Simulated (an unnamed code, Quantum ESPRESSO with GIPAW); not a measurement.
# Rb2NaYF6: from the crystal structure to its NMR spectrum

Aim: the magnetic shielding tensor of every site in Rb2NaYF6 and the field gradients at its nuclei.

Calculated with Quantum ESPRESSO with GIPAW 8.0dev (patched build); DFT, PBEsol, plane-wave PAW (pslibrary 1.0.0 recipes), scalar-relativistic, GIPAW; a patched development version of the program.

### 1. Set-up

The structure is cubic, space group Fm-3m (No. 225). The conventional cell has a = 8.895 Å, b = 8.895 Å, c = 8.895 Å, α = 90.00°, β = 90.00°, γ = 90.00°. Y has 6 F at 2.16 Å nearest. Nearest to Rb lie 12 F at 3.15 Å. Na has 6 F at 2.29 Å nearest. Nearest to F lie 1 Y at 2.16 Å and 1 Na at 2.29 Å and 4 Rb at 3.15 Å. Farther neighbours and most contacts between anions are not listed.

Coordinates:

```cif
data_structure
_symmetry_space_group_name_H-M 'Fm-3m'
_symmetry_Int_Tables_number 225
_cell_length_a 8.8950
_cell_length_b 8.8950
_cell_length_c 8.8950
_cell_angle_alpha 90.000
_cell_angle_beta 90.000
_cell_angle_gamma 90.000
_cell_volume 703.78
loop_
_atom_site_label
_atom_site_type_symbol
_atom_site_symmetry_multiplicity
_atom_site_Wyckoff_symbol
_atom_site_fract_x
_atom_site_fract_y
_atom_site_fract_z
_atom_site_occupancy
Y1 Y 4 a 0.00000 0.00000 0.00000 1
Rb1 Rb 8 c 0.25000 0.25000 0.75000 1
Na1 Na 4 b 0.50000 0.00000 0.00000 1
F1 F 24 e 0.00000 0.00000 0.75747 1
```

The cell is an entry of the Crystallography Open Database; it need not be the form that is stable at ambient conditions.

This structure had its atoms relaxed beforehand (DFT, PBEsol, plane-wave PAW (pslibrary 1.0.0 recipes), Quantum ESPRESSO with GIPAW), starting from the database entry, since shieldings follow bond lengths closely.

### 2. The SCF step

The shielding is a linear response of the occupied states, which this run provides. It is converged far beyond what an energy needs, since the response uses the wavefunctions themselves. No empty states are asked for: the response is solved without them. The mesh has a spacing of 0.41 Å⁻¹ at most. The PAW files were made with ld1.x from the pslibrary 1.0.0 recipes, with GIPAW reconstruction switched on (the recipe of F slightly mended, as the packaged one fails to give a sound file).

File scf.in:

```
&control
  calculation = 'scf'
  prefix = 'x'
  outdir = './tmp/'
  pseudo_dir = './'
/
&system
  ibrav = 0
  nat = 10
  ntyp = 4
  ecutwfc = 75
  ecutrho = 450
  nbnd = 40
/
&electrons
  conv_thr = 1.0d-10
  mixing_beta = 0.7
  electron_maxstep = 100
/
ATOMIC_SPECIES
  Y 88.906 Y.pbesol-spn-kjpaw_psl.1.0.0-gipaw.UPF
  Rb 85.468 Rb.pbesol-spn-kjpaw_psl.1.0.0-gipaw.UPF
  Na 22.990 Na.pbesol-spn-kjpaw_psl.1.0.0-gipaw.UPF
  F 18.998 F.pbesol-n-kjpaw_psl.1.0.0-gipaw.UPF
CELL_PARAMETERS angstrom
  0.00000000 4.44750000 4.44750000
  4.44750000 0.00000000 4.44750000
  4.44750000 4.44750000 0.00000000
ATOMIC_POSITIONS crystal
  Y -0.00000000 0.00000000 0.00000000
  Rb 0.75000000 0.75000000 0.75000000
  Rb 0.25000000 0.25000000 0.25000000
  Na 0.50000000 0.50000000 0.50000000
  F 0.75747017 0.75747017 0.24252983
  F 0.24252983 0.24252983 0.75747017
  F 0.75747017 0.24252983 0.75747017
  F 0.24252983 0.75747017 0.75747017
  F 0.24252983 0.75747017 0.24252983
  F 0.75747017 0.24252983 0.24252983
K_POINTS automatic
  3 3 3 0 0 0
```

On the command line:

```bash
$ mpirun -np 4 pw.x -nk 4 -in scf.in > scf.out
```

The program printed:

```text
using ibrav=0 with symmetry is DISCOURAGED, use correct ibrav instead

     bravais-lattice index     =            0
     lattice parameter (alat)  =      11.8858  a.u.
     unit-cell volume          =    1187.3383 (a.u.)^3
     number of atoms/cell      =           10
     number of atomic types    =            4
     number of electrons       =        80.00
     number of Kohn-Sham states=           40
     kinetic-energy cutoff     =      75.0000  Ry
     charge density cutoff     =     450.0000  Ry
     scf convergence threshold =      1.0E-10
     mixing beta               =       0.7000
     number of iterations used =            8  plain     mixing
     Exchange-correlation= SLA-PW-PSX-PSC
                           (   1   4  10   8   0   0   0)
[...]
Y                11.00    88.90600     Y ( 1.00)
     Rb                9.00    85.46800     Rb( 1.00)
     Na                9.00    22.99000     Na( 1.00)
     F                 7.00    18.99800     F ( 1.00)

     48 Sym. Ops., with inversion, found
[...]
number of k points=     4
[...]
Dense  grid:   191633 G-vectors     FFT dimensions: (  81,  81,  81)

     Smooth grid:   104315 G-vectors     FFT dimensions: (  72,  72,  72)

     Initial potential from superposition of free atoms

     starting charge      79.9456, renormalised to      80.0000
     Starting wfcs are   58 randomized atomic wfcs

     Self-consistent Calculation

     iteration #  1     ecut=    75.00 Ry     beta= 0.70
     Davidson diagonalization with overlap
     ethr =  1.00E-02,  avg # of iterations =  1.0

     total energy              =   -1212.81564306 Ry
     estimated scf accuracy    <       1.32562374 Ry

     iteration #  2     ecut=    75.00 Ry     beta= 0.70
     Davidson diagonalization with overlap
     ethr =  1.66E-03,  avg # of iterations =  4.2

     total energy              =   -1213.09063375 Ry
     estimated scf accuracy    <       1.97694106 Ry

     iteration #  3     ecut=    75.00 Ry     beta= 0.70
     Davidson diagonalization with overlap
     ethr =  1.66E-03,  avg # of iterations =  4.0

     total energy              =   -1213.47131285 Ry
     estimated scf accuracy    <       0.00812673 Ry

[...]
total energy              =   -1213.48166676 Ry
[...]
iteration # 12     ecut=    75.00 Ry     beta= 0.70
     Davidson diagonalization with overlap
     ethr =  3.27E-12,  avg # of iterations =  3.0

     total energy              =   -1213.48166676 Ry
     estimated scf accuracy    <          2.6E-10 Ry

     iteration # 13     ecut=    75.00 Ry     beta= 0.70
     Davidson diagonalization with overlap
     ethr =  3.26E-13,  avg # of iterations =  4.8

     End of self-consistent calculation
     [one-electron energies left out]

!    total energy              =   -1213.48166676 Ry
     total all-electron energy =    -20205.066654 Ry
     estimated scf accuracy    <          6.0E-11 Ry

     The total energy is the sum of the following terms:
     one-electron contribution =    -279.14999536 Ry
     hartree contribution      =     183.22989323 Ry
     xc contribution           =    -127.72499294 Ry
     ewald contribution        =    -357.30962969 Ry
     one-center paw contrib.   =    -632.52694199 Ry

     convergence has been achieved in  13 iterations
[...]
JOB DONE.
```

The job ended after 45 s (4 MPI ranks of Arm Neoverse V1, shared host; peak memory 1.5 GiB; 3 min of CPU time).

It converged in 13 cycles to an estimated accuracy of 6e-11 Ry, on 4 irreducible k-points.

### 3. Shieldings

The job finds the current that a weak uniform field induces (applied as a long wave, q_gipaw) and the field that this current makes at each nucleus. On atoms with p or d valence electrons much of the paramagnetic part arises close to the nucleus, where the PAW partial waves rebuild the true states. pawproj makes the reconstruction use the PAW data sets' own projectors.

File nmr.in:

```
&inputgipaw
  job = 'nmr'
  prefix = 'x'
  tmp_dir = './tmp/'
  restart_mode = 'from_scratch'
  verbosity = 'low'
  q_gipaw = 0.01
  spline_ps = .true.
  conv_threshold = 1.0d-11
  use_nmr_macroscopic_shape = .false.
  pawproj(1) = .true.
  pawproj(2) = .true.
  pawproj(3) = .true.
  pawproj(4) = .true.
/
```

On the command line:

```bash
$ mpirun -np 4 gipaw.x -in nmr.in > nmr.out
```

The program printed:

```text
[banner, memory and clock lines left out]
[a note of our patched build left out]

     Parallelizing q-star over 1 images

     IMPORTANT: XC functional enforced from input :
     Exchange-correlation= PBESOL
                           (   1   4  10   8   0   0   0)
     Any further DFT definition will be discarded
     Please, verify this is what you really want

[...]
projs nearly linearly dependent: l=0  n1,n2= 1, 2  s=  0.99281050
[...]
projs nearly linearly dependent: l=0  n1,n2= 1, 2  s=  0.99580793
[...]
alpha_pv=     92.3929 eV

     spline_ps is .false., expect some extrapolation errors

     q-space interpolation up to    90.00 Rydberg

     GIPAW job: nmr
     NMR macroscopic correction: no
[...]
Computing the magnetic susceptibility     isolve=0    ethr=  0.1000E-10
     Starting from scratch
     k-point #    1 of     4      pool #  1    cpu time:       2.4
[...]
End of magnetic susceptibility calculation

     f-sum rule (1st term):
           -73.3632          0.0000          0.0000
             0.0000        -73.3632          0.0000
             0.0000          0.0000        -73.3632

     f-sum rule (2nd term):
            -2.6925         -0.0000         -0.0000
             0.0000         -2.6925         -0.0000
            -0.0000         -0.0000         -2.6925

     f-sum rule (should be   -76.0511):
           -76.0557          0.0000          0.0000
             0.0000        -76.0557          0.0000
             0.0000          0.0000        -76.0557

[... susceptibilities left out ...]
     Contributions to the NMR chemical shifts: -------------------------------

     Macroscopic shape contribution in ppm:                    0.00
             0.0000          0.0000          0.0000
             0.0000          0.0000          0.0000
             0.0000          0.0000          0.0000

     Core contribution in ppm:

     Atom  1  Y   pos: (  0.000000  0.000000  0.000000)  core sigma:        3553.05
     Atom  2  Rb  pos: (  1.060660  1.060660  1.060660)  core sigma:        3326.77
     Atom  3  Rb  pos: (  0.353553  0.353553  0.353553)  core sigma:        3326.77
     Atom  4  Na  pos: (  0.707107  0.707107  0.707107)  core sigma:         376.66
     Atom  5  F   pos: (  0.707107  0.707107  1.071225)  core sigma:         305.83
     Atom  6  F   pos: (  0.707107  0.707107  0.342989)  core sigma:         305.83
     Atom  7  F   pos: (  0.707107  1.071225  0.707107)  core sigma:         305.83
     Atom  8  F   pos: (  1.071225  0.707107  0.707107)  core sigma:         305.83
     Atom  9  F   pos: (  0.707107  0.342989  0.707107)  core sigma:         305.83
     Atom 10  F   pos: (  0.342989  0.707107  0.707107)  core sigma:         305.83

     Bare contribution in ppm:

     Atom  1  Y   pos: (  0.000000  0.000000  0.000000)  bare sigma:          66.38
[...]
Atom  2  Rb  pos: (  1.060660  1.060660  1.060660)  bare sigma:         112.02
[...]
Atom  3  Rb  pos: (  0.353553  0.353553  0.353553)  bare sigma:         112.02
[...]
Atom  4  Na  pos: (  0.707107  0.707107  0.707107)  bare sigma:         125.80
[...]
Atom  5  F   pos: (  0.707107  0.707107  1.071225)  bare sigma:          74.24
[...]
Atom  6  F   pos: (  0.707107  0.707107  0.342989)  bare sigma:          74.24
[...]
Atom  7  F   pos: (  0.707107  1.071225  0.707107)  bare sigma:          74.24
[...]
Atom  8  F   pos: (  1.071225  0.707107  0.707107)  bare sigma:          74.24
[...]
Atom  9  F   pos: (  0.707107  0.342989  0.707107)  bare sigma:          74.24
[...]
Atom 10  F   pos: (  0.342989  0.707107  0.707107)  bare sigma:          74.24
[...]
Diamagnetic contribution in ppm:

     Atom  1  Y   pos: (  0.000000  0.000000  0.000000)  dia sigma:         -28.32
[...]
Atom  2  Rb  pos: (  1.060660  1.060660  1.060660)  dia sigma:         -15.98
[...]
Atom  3  Rb  pos: (  0.353553  0.353553  0.353553)  dia sigma:         -15.98
[...]
Atom  4  Na  pos: (  0.707107  0.707107  0.707107)  dia sigma:         108.21
[...]
Atom  5  F   pos: (  0.707107  0.707107  1.071225)  dia sigma:          43.03
[...]
Atom  6  F   pos: (  0.707107  0.707107  0.342989)  dia sigma:          43.03
[...]
Atom  7  F   pos: (  0.707107  1.071225  0.707107)  dia sigma:          43.03
[...]
Atom  8  F   pos: (  1.071225  0.707107  0.707107)  dia sigma:          43.03
[...]
Atom  9  F   pos: (  0.707107  0.342989  0.707107)  dia sigma:          43.03
[...]
Atom 10  F   pos: (  0.342989  0.707107  0.707107)  dia sigma:          43.03
[...]
Paramagnetic contribution in ppm:

     Atom  1  Y   pos: (  0.000000  0.000000  0.000000)  para sigma:       -2015.62
[...]
Atom  2  Rb  pos: (  1.060660  1.060660  1.060660)  para sigma:        -950.93
[...]
Atom  3  Rb  pos: (  0.353553  0.353553  0.353553)  para sigma:        -950.93
[...]
Atom  4  Na  pos: (  0.707107  0.707107  0.707107)  para sigma:         598.77
[...]
Atom  5  F   pos: (  0.707107  0.707107  1.071225)  para sigma:          98.68
[...]
Atom  6  F   pos: (  0.707107  0.707107  0.342989)  para sigma:          98.68
[...]
Atom  7  F   pos: (  0.707107  1.071225  0.707107)  para sigma:          98.68
[...]
Atom  8  F   pos: (  1.071225  0.707107  0.707107)  para sigma:          98.68
[...]
Atom  9  F   pos: (  0.707107  0.342989  0.707107)  para sigma:          98.68
[...]
Atom 10  F   pos: (  0.342989  0.707107  0.707107)  para sigma:          98.68
[...]
Paramagnetic US occ-occ contribution in ppm:

     Atom  1  Y   pos: (  0.000000  0.000000  0.000000)  para_oo sigma:         -17.44
[...]
Atom  2  Rb  pos: (  1.060660  1.060660  1.060660)  para_oo sigma:          -1.91
[...]
Atom  3  Rb  pos: (  0.353553  0.353553  0.353553)  para_oo sigma:          -1.91
[...]
Atom  4  Na  pos: (  0.707107  0.707107  0.707107)  para_oo sigma:          -2.64
[...]
Atom  5  F   pos: (  0.707107  0.707107  1.071225)  para_oo sigma:           0.25
[...]
Atom  6  F   pos: (  0.707107  0.707107  0.342989)  para_oo sigma:           0.25
[...]
Atom  7  F   pos: (  0.707107  1.071225  0.707107)  para_oo sigma:           0.25
[...]
Atom  8  F   pos: (  1.071225  0.707107  0.707107)  para_oo sigma:           0.25
[...]
Atom  9  F   pos: (  0.707107  0.342989  0.707107)  para_oo sigma:           0.25
[...]
Atom 10  F   pos: (  0.342989  0.707107  0.707107)  para_oo sigma:           0.25
[...]
Paramagnetic US L_R Q_R contribution in ppm:

     Atom  1  Y   pos: (  0.000000  0.000000  0.000000)  para_lq sigma:         890.31
[...]
Atom  2  Rb  pos: (  1.060660  1.060660  1.060660)  para_lq sigma:         720.49
[...]
Atom  3  Rb  pos: (  0.353553  0.353553  0.353553)  para_lq sigma:         720.49
[...]
Atom  4  Na  pos: (  0.707107  0.707107  0.707107)  para_lq sigma:        -661.84
[...]
Atom  5  F   pos: (  0.707107  0.707107  1.071225)  para_lq sigma:        -311.84
[...]
Atom  6  F   pos: (  0.707107  0.707107  0.342989)  para_lq sigma:        -311.84
[...]
Atom  7  F   pos: (  0.707107  1.071225  0.707107)  para_lq sigma:        -311.84
[...]
Atom  8  F   pos: (  1.071225  0.707107  0.707107)  para_lq sigma:        -311.84
[...]
Atom  9  F   pos: (  0.707107  0.342989  0.707107)  para_lq sigma:        -311.84
[...]
Atom 10  F   pos: (  0.342989  0.707107  0.707107)  para_lq sigma:        -311.84
[...]
Total NMR chemical shifts in ppm: ---------------------------------------
     (adopting the Simpson convention for anisotropy and asymmetry)-----------

     Atom  1  Y   pos: (  0.000000  0.000000  0.000000)  Total sigma:        2448.36
          2448.3630         -0.0000         -0.0000
            -0.0000       2448.3630         -0.0000
            -0.0000         -0.0000       2448.3630

     Y       1    anisotropy:      0.00    eta:    0.0000
[...]
Atom  2  Rb  pos: (  1.060660  1.060660  1.060660)  Total sigma:        3190.47
          3190.4704         -0.0000         -0.0000
             0.0000       3190.4704         -0.0000
            -0.0000         -0.0000       3190.4704

     Rb      2    anisotropy:      0.00    eta:    0.0000
[...]
Atom  3  Rb  pos: (  0.353553  0.353553  0.353553)  Total sigma:        3190.47
[... its tensor is left out ...]
     Atom  4  Na  pos: (  0.707107  0.707107  0.707107)  Total sigma:         544.96
           544.9608          0.0000          0.0000
             0.0000        544.9608          0.0000
             0.0000          0.0000        544.9608

     Na      4    anisotropy:      0.00    eta:    0.0000
[...]
Atom  5  F   pos: (  0.707107  0.707107  1.071225)  Total sigma:         210.19
           144.0262         -0.0000         -0.0000
             0.0000        144.0262         -0.0000
            -0.0000          0.0000        342.5126

     F       5    anisotropy:    198.49    eta:    0.0000
[...]
Atom  6  F   pos: (  0.707107  0.707107  0.342989)  Total sigma:         210.19
[... its tensor is left out ...]
     Atom  7  F   pos: (  0.707107  1.071225  0.707107)  Total sigma:         210.19
[... its tensor is left out ...]
     Atom  8  F   pos: (  1.071225  0.707107  0.707107)  Total sigma:         210.19
[... its tensor is left out ...]
     Atom  9  F   pos: (  0.707107  0.342989  0.707107)  Total sigma:         210.19
[... its tensor is left out ...]
     Atom 10  F   pos: (  0.342989  0.707107  0.707107)  Total sigma:         210.19
[... its tensor is left out ...]
```

It took 7 min on 4 MPI ranks; peak memory 0.88 GiB.

The f-sum rule is met to 0.0046 of 76.1 (0.006 %). Converged shieldings require that this miss be small, but a small miss does not prove them.

From the symmetric part of each tensor, with principal values σ11 ≤ σ22 ≤ σ33: σ_iso is their mean, the span is σ33 − σ11 and the skew 3(σ_iso − σ22)/span. (gipaw.x prints an anisotropy in another convention.)

| site | atom no. | atoms in cell | σ_iso (ppm) | span (ppm) | skew |
| --- | --- | --- | --- | --- | --- |
| Y | 1 | 1 | 2448.4 | 0.0 | - |
| Rb | 2 | 2 | 3190 | 0 | - |
| Na | 4 | 1 | 545.0 | 0.0 | - |
| F | 5 | 6 | 210.2 | 198.5 | 1.00 |

The macroscopic shape term is switched off. For a spherical sample the valence susceptibility of this run would add about 7 ppm to every site, a rough estimate, since the susceptibility converges slowly and lacks part of the PAW terms. Differences within the crystal don't depend on it, but shieldings of different compounds can't be compared to better than a few ppm without it.

Y, Rb and Na sit on cubic site symmetry, where the tensor must be isotropic. An axis of order three or more runs through F, so two principal values coincide and the skew is ±1. In this run the largest span is that of F (site symmetry 4mm), with principal values 144.0, 144.0 and 342.5 ppm.

The quadrupolar nuclei (23Na and 87Rb) sit on sites where the field gradient vanishes by symmetry, so they have no quadrupolar coupling.

### 4. From shieldings to shifts

A shielding is counted from the bare nucleus and a shift from a reference compound, with the opposite sign. A fitted line does better than one reference, as its slope takes up part of the functional's error.

Reference lines, from the same functional and files: 19F: δ = (90.6 − σ) / 1.258, zero at CFCl3, fitted to 14 measured values, from BaF2, BaLiF3, CdF2, InF3, K3YF6, KF, LiF, MgF2 and NaF and others, with a scatter of 7.1 ppm r.m.s. (CaF2, LaF3 and ScF3 fall off this line, as semilocal functionals put their cations' empty d or f shells too low, and are left out), on σ without the shape term; 23Na: δ = (539.3 − σ), zero at aqueous Na+, fitted to 4 measured values, from Na2Si2O5, NaCl, NaF and NaI, with a scatter of 2.1 ppm r.m.s., on σ without the shape term. Kinds of site that fitted badly were split off after the misses were seen, so the scatter is that of the points kept.

Covalently bonded atoms count as neighbours within 1.18 times the sum of their radii. Otherwise a cation's neighbours lie within 1.2 times its shortest bond (1.3 for large cations, each anion's radius taken off where they differ), and an anion's are the cations that count it.

| site | atom no. | atoms in cell | surroundings | bonds (Å) | δ_iso (ppm) |
| --- | --- | --- | --- | --- | --- |
| Y | 1 | 1 | YF6 | 2.157 | - |
| Rb | 2 | 2 | RbF12 | 3.146 | - |
| Na | 4 | 1 | NaF6 | 2.290 | -5.6 |
| F | 5 | 6 | bound to YNaRb4 | 2.16 to 3.15 | -95.1 |

Simulated spectrum: 19F MAS at 25 kHz, 11.7 T (468.9 MHz), lines broadened by 2 ppm; rigid lattice, with dipolar and J couplings left out. Lines over 1.5 % of the strongest (ppm: area): 11.5: 0.03, -41.8: 0.40, -95.1: 1.00, -148.4: 0.22, -201.8: 0.11. Spinning sidebands lie 53.3 ppm apart.

Simulated spectrum, 23Na fast MAS, 20 T (225.4 MHz), lines broadened by 0.8 ppm; rigid lattice, with dipolar and J couplings and satellite transitions left out: a single narrow line at -5.6 ppm.

### 5. Summary of results

```
19F shift                         : -95.1 ppm
23Na shift                        : -5.6 ppm
89Y shielding without shape term  : 2448.4 ppm
87Rb shielding without shape term : 3190 ppm
```

What this shows: 19F has one site (bound to YNaRb4), with isotropic shift -95.1 ppm. 23Na has one site (NaF6), with isotropic shift -5.6 ppm. No sound run at another cutoff or mesh is at hand, so convergence rests on the f-sum rule and on experience with these files. The scalar-relativistic files are used with non-relativistic response operators, which weighs most on the heavy atoms' own shieldings. This build of gipaw.x prints that it is not audited and that its numbers are no references by themselves. It also reports spline_ps as false although the input sets it; why was not traced. The field gradients use PAW files made for PBE.

[Banner, clock, file and message-heading lines were taken out of the pw.x and gipaw.x logs.]

[Logs are printed without paths, hosts, clocks, repeated set-up lines and the standing remarks that a program may print on its own settings, such as how far it seeks lower states.]

[Hosts, paths, dates, database ids (printed as entryN), source tags and the programs' standing remarks are cut or masked in the printed files.]

[Where no reference line passes its bar on scatter, no shift is given, so a measured shift of this compound may stand uncompared.]
